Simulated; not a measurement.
**Where Na_i (void) puts its levels in the gap of BP (F-43m)**

Aim: at which Fermi levels does Na_i (void) in BP (F-43m) change its charge? The model is a cell of 54 host atoms with 1 Na put in.

Program: an electronic-structure code. Level of theory: place-levels on r2SCAN runs: charge-transition levels and formation energies with image-charge correction and potential alignment at the atomic sites; PAW set soft_1. Results are calculated unless marked as measured.

## 1. The starting structure

The cell holds 55 atoms: 27 B, 27 P and 1 Na. Cell: a = 9.623 Å, b = 9.623 Å, c = 9.623 Å, α = 60.0°, β = 60.0°, γ = 60.0°. It derives from BP (space group F-43m). Nearest the centre at fractional (0.750, 0.083, 0.750): Na55 at 0.00 Å, B41 at 1.96 Å, B5 at 1.96 Å, B37 at 1.96 Å, B47 at 1.96 Å, P52 at 2.27 Å, P36 at 2.27 Å, P54 at 2.27 Å.

Known beforehand: the electronic dielectric constant, 9.31, and the static one, 9.42, computed on the host (DFPT, PBEsol, on the r2SCAN cell), and a cell off the functional's own equilibrium shifts the ionic part.

The cell's shortest repeat is 9.6 Å.

## 2. Charge states

A transition level is the Fermi level at which two charge states cost the same, so each charge needs its own total energy, at its own relaxed structure.

Each atom starts 0.05 Å or so off its site in a random direction: a symmetric start keeps its symmetry, and would miss off-centre moves and Jahn–Teller distortions. Forces are taken on a 2×2×2 shifted mesh. The cell holds 1 electron fewer than the neutral one, with a uniform background that keeps it neutral on the whole.

The sampling was tested on the host first: at the k-points planned (1x1x1 shifted 0.25 0.25 0.25) its energy lies 0.152 eV an atom from the dense-mesh value, so the final energies take a denser sampling.

One of the inputs; charge, spin and start change from state to state.

Contents of qp1.relax/input.yaml:

```yaml
crystal:
  lattice:
    - [0.0, 6.80455623, 6.80455623]
    - [6.80455623, 0.0, 6.80455623]
    - [6.80455623, 6.80455623, 0.0]
  atoms:
    - { symbol: B, position: [0.0, 0.0, 0.0] }
    - { symbol: P, position: [0.25, 0.25, 0.25] }
    - { symbol: B, position: [0.0, 0.0, 0.33333333] }
[... 1 atom line left out ...]
    - { symbol: B, position: [0.0, 0.0, 0.66666667] }
[... 3 atom lines left out ...]
    - { symbol: B, position: [0.0, 0.33333333, 0.33333333] }
[... 3 atom lines left out ...]
    - { symbol: B, position: [0.0, 0.66666667, 0.0] }
[... 3 atom lines left out ...]
    - { symbol: B, position: [0.0, 0.66666667, 0.66666667] }
[... 1 atom line left out ...]
    - { symbol: B, position: [0.33333333, 0.0, 0.0] }
[... 2 atom lines left out ...]
    - { symbol: P, position: [0.58333333, 0.25, 0.58333333] }
[... 1 atom line left out ...]
    - { symbol: P, position: [0.58333333, 0.25, 0.91666667] }
[... 4 atom lines left out ...]
    - { symbol: B, position: [0.33333333, 0.33333333, 0.66666667] }
[... 6 atom lines left out ...]
    - { symbol: P, position: [0.58333333, 0.91666667, 0.91666667] }
    - { symbol: B, position: [0.66666667, 0.0, 0.0] }
[... 2 atom lines left out ...]
    - { symbol: P, position: [0.91666667, 0.25, 0.58333333] }
    - { symbol: B, position: [0.66666667, 0.0, 0.66666667] }
[... 3 atom lines left out ...]
    - { symbol: B, position: [0.66666667, 0.33333333, 0.33333333] }
[... 1 atom line left out ...]
    - { symbol: B, position: [0.66666667, 0.33333333, 0.66666667] }
[... 1 atom line left out ...]
    - { symbol: B, position: [0.66666667, 0.66666667, 0.0] }
[... 2 atom lines left out ...]
    - { symbol: P, position: [0.91666667, 0.91666667, 0.58333333] }
[... 1 atom line left out ...]
    - { symbol: P, position: [0.91666667, 0.91666667, 0.91666667] }
    - { symbol: Na, position: [0.75, 0.083333, 0.75] }
  host:
    repeats: [3, 3, 3]
    atoms:
      - { symbol: B, position: [0.0, 0.0, 0.0] }
      - { symbol: P, position: [0.75, 0.75, 0.75] }
total_charge: 1
basis:
  ecutwfc: 500
  xc_grid: 2
hamiltonian:
  xc: r2scan
  pseudopotentials: { kind: paw, paw: { folder: soft_1 } }
kpoints:
  mp_grid: { grid: [2, 2, 2], shift: [0.5, 0.5, 0.5] }
scf:
  occupations: { method: fixed }
  max_iter: 60
output:
  forces: true
  charged_corrections:
    epsilon: 9.31
    static_epsilon: 9.42
    defect_position: [0.75, 0.083333, 0.75]
relax:
  f_tol: 0.02
  max_steps: 80
  random_displacement: { amplitude: 0.05, seed: 407 }
checkpoint:
  write: "../qp1.relax.run"
  compress: false
  write_wavefunctions: true
  write_every: 100000
```

Launch:

```
> dft run input.yaml --threads 4 --pin off --max-ram 7536MiB --backend cpu --events-out ev --progress --plain --runs-dir out
```

The run of this state that the levels use, under r2SCAN:

Contents of qp1.point/input.yaml:

```yaml
crystal:
  checkpoint: "../qp1.relax.run"
  host: checkpoint
total_charge: 1
basis:
  ecutwfc: 500
  xc_grid: 2
hamiltonian:
  xc: r2scan
  pseudopotentials: { kind: paw, paw: { folder: soft_1 } }
kpoints:
  mp_grid: { grid: [2, 2, 2], shift: [0.5, 0.5, 0.5] }
scf:
  occupations: { method: fixed }
  max_iter: 60
output:
  forces: true
  eigenvalues: true
  charged_corrections:
    epsilon: 9.31
    static_epsilon: 9.42
    defect_position: [0.75, 0.083333, 0.75]
  eigenstates: { localisation: true }
  populations: true
  band_densities: [{ bands: [v1, v1] }, { bands: [c1, c1] }]
  write_density: true
  write_potential: true
  volumetric_format: npy
checkpoint:
  read: "../qp1.relax.run"
  write: "../qp1.point.run"
  compress: false
  write_wavefunctions: false
  write_every: 100000
```

Relaxations under r2SCAN at a 2×2×2 shifted mesh; times on 4 threads of Arm Neoverse V2, shared host:

```tsv
charge	moment (μB)	occupations	outcome	steps	largest displacement against the far atoms (Å)	time
0	1	fixed	converged	8	0.12	6.3 min
+1	0	fixed	converged	6	0.12	1.9 min
```

Single points under r2SCAN at a 2×2×2 shifted mesh; times on 4 threads of Arm Neoverse V2, shared host:

```tsv
charge	moment (μB)	occupations	outcome	time
0	1	fixed	converged	49 s
+1	0	fixed	converged	30 s
```

Distances (Å) from Na55 to the nearest atoms after relaxation with r2SCAN:

```tsv
charge	moment (μB)	1.	2.	3.	4.	5.	6.
0	1	B 2.08	B 2.08	B 2.08	B 2.08	P 2.37	P 2.37
+1	0	B 2.08	B 2.08	B 2.08	B 2.08	P 2.37	P 2.37
```

## 3. place-levels, r2SCAN

A charged cell interacts with its images and the background, and its potential has another zero than the host's. place-levels removes the first by a point-charge model, screened by the static dielectric constant since the ions have relaxed around the charge, and the second by comparing potentials at atoms far from the defect.

The host is a run of the defect-free crystal in the same cutoffs, grids and k-points, so that basis and sampling errors cancel in part in the differences. The host is run in a cell of 2 atoms on a matching mesh. Its band edges are searched through the zone by a band path, so the gap is smaller than, or equal to, that on the mesh. Chemical potentials are energies per atom of Na (bcc), run with the same functional and cutoff.

Contents of levels.point.yaml:

```yaml
host:
  run: host.point.run
states: [q0_M1.point.run, qp1.point.run]
geometry_from:
  q0_M1.point.run: q0_M1.relax.run
  qp1.point.run: qp1.relax.run
  host.point.run: host.relax.run
chemical_potentials:
  Na:
    energy: -1488.616329
    dataset: <sha256 of the dataset>
epsilon: 9.31
static_epsilon: 9.42
vertical:
  - { from: qp1.point.run, to: qp1.point_neutral.run }
```

Launch:

```
> dft place-levels levels.point.yaml -- --threads 4 --pin off --max-ram 7536MiB
```

Numbers of over 12 decimals in the logs are rounded to 6 here.

Output:

```text
[... repeated set-up lines and file paths are left out, and long positions are rounded to six places ...]
(+1/0) 1.392 eV above the valence edge, 0.015 eV under the conduction edge
formation energy of charge +1: +4.714 eV with the Fermi level at the valence edge
formation energy of charge 0: +6.107 eV with the Fermi level at the valence edge
vertical +1 to 0: no energy, since no alignment is typed
  the change from vertical[0].from (qp1.point.run) to vertical[0].to (qp1.point_neutral.run): by its potential at epsilon 9.31 it stands at 0.739 0.072 0.724, with an rms radius of about 5.2 Å (3.0 3.0 3.1 Å across the planes of the cell's vectors); [...]
  edges by r2scan, gap 1.407 eV; the host is sampled to repeats of 19.25 Å
  the defect's cells are sampled to repeats of 19.25 Å, like sampling
  charge +1: -26243.7219 eV with its correction of +0.450 eV, at epsilon 9.42, aligned at sites: +0.1921 eV, mean over 24 atomic sites at or beyond 4.81 Å from the defect at [0.7500, 0.0833, 0.7500], with +0.000000 for the charge's moments and without [...]
  charge 0: +0.000 eV for its dipole among its images, +0.000 omitted
  of states[1] (qp1.point.run): it parts from the run at its places by a charge that spreads by about 3.1 Å along one vector (1.4 Å or more is wide), by its potential at epsilon 9.31, taken for that of held ions (one typed too small widens it), where the cell [...]
  of states[0] (q0_M1.point.run): stability_check_not_made
  of vertical[0].from (qp1.point.run): it parts from the run at its places by a charge that spreads by about 3.1 Å along one vector (1.4 Å or more is wide), by its potential at epsilon 9.31, taken for that of held ions (one typed too small widens it), where [...]
  of vertical[0].to (qp1.point_neutral.run): stability_check_not_made
```

It took 0.15 s on 4 threads of Arm Neoverse V2, shared host.

Levels between the charges placed, in eV above the valence top:

```tsv
	gap (eV)	(+1/0)
r2SCAN	1.41	1.39
```

Corrections by state:

```tsv
charge	moment (μB)	image terms and alignment (eV)	band filling (eV)	ε used	over the lowest of its charge, as the program ranks them, band filling apart (eV)
+1	0.0	0.450	-	9.42	0.000
0	1.0	0.000	-	-	0.000
```

The charged structures listed were also run neutral, and place-levels reads from each pair, by the potential or the spins, how wide the charge is by which they differ; that can be the carrier of either run.

```tsv
charge	rms radius (Å)	spread where it is widest against the cell (Å)	wide from (Å)	reading
+1	5.2	3.08	1.36	wide
```

The neutral runs of these pairs need not share the spin of the lowest neutral state, and very wide values only mean spread over the cell.

From the program's caveats on the states, each cut to its opening words:

- charge +1: it parts from the run at its places by a charge that spreads by about 3.1 Å along one vector (1.4 Å or more is wide), by its potential at epsilon 9.31, taken [...]
- charge 0 (1 μB): flagged: stability check not made

Chemical potentials of the elements' reference phases, run alike. Formation energies (elemental references), with the Fermi level at the valence top and at the conduction bottom (gap 1.41 eV):

```tsv
charge	at valence top (eV)	at conduction bottom (eV)	correction included (eV)
+1	4.71	6.12	0.45
0	6.11	6.11	0.00
```

Fermi level (eV), lowest formation energy (eV) and a bar from the least value:
```
     0.00       4.71 
     0.13       4.84 ###
     0.26       4.97 ######
     0.38       5.10 ########
     0.51       5.23 ###########
     0.64       5.35 ##############
     0.77       5.48 #################
     0.90       5.61 ###################
     1.02       5.74 ######################
     1.15       5.87 #########################
     1.28       5.99 ############################
     1.41       6.11 ##############################
```

## 4. What came out

```yaml
gap_of_the_host: 1.41 eV (r2SCAN)
level_plus_1_over_0: 1.39 eV above the valence top
lowest_of_the_charges_placed_just_above_the_valence_top_0p02_ev: +1
lowest_of_the_charges_placed_just_below_the_conduction_bottom_0p02_ev: +1
lowest_formation_energy_at_mid_gap_of_the_charges_run_elemental_references: 5.42 eV
```

Of the charges placed (0 and +1), +1 is the lowest from 0.02 eV above the valence top to 0.02 eV below the conduction bottom, a gap of 1.41 eV. (+1/0) lies 0.01 eV from a band edge, less than the doubt on such levels. Charges above +1 and below 0 were not placed, so these runs say nothing of levels that involve them. States placed: +1 at 0 μB; 0 at 1 μB. Other spin states or structures, where not listed, weren't placed. Na is taken at its element; compounds, which aren't counted here, bound the chemical potentials and would shift these formation energies. What this leaves open: r2SCAN makes the gap too small and tends to spread out bound carriers.

[Logs are printed without paths, hosts, clocks, repeated set-up lines and the standing remarks that a program may print on its own settings, such as how far it seeks lower states.]

[Hosts, paths, dates, database ids (printed as entryN), source tags and the programs' standing remarks are cut or masked in the printed files.]

[Where a table of states has a column of steps, it counts the stored structures, which are thinned; the runs took as many ionic steps or more.]

[A defect's name tells the site on which it was built; relaxed atoms can leave that site.]

[For some hosts the program warned that the k-mesh of the response run may be too coarse for force constants and the static dielectric constant; such warnings are not shown here.]
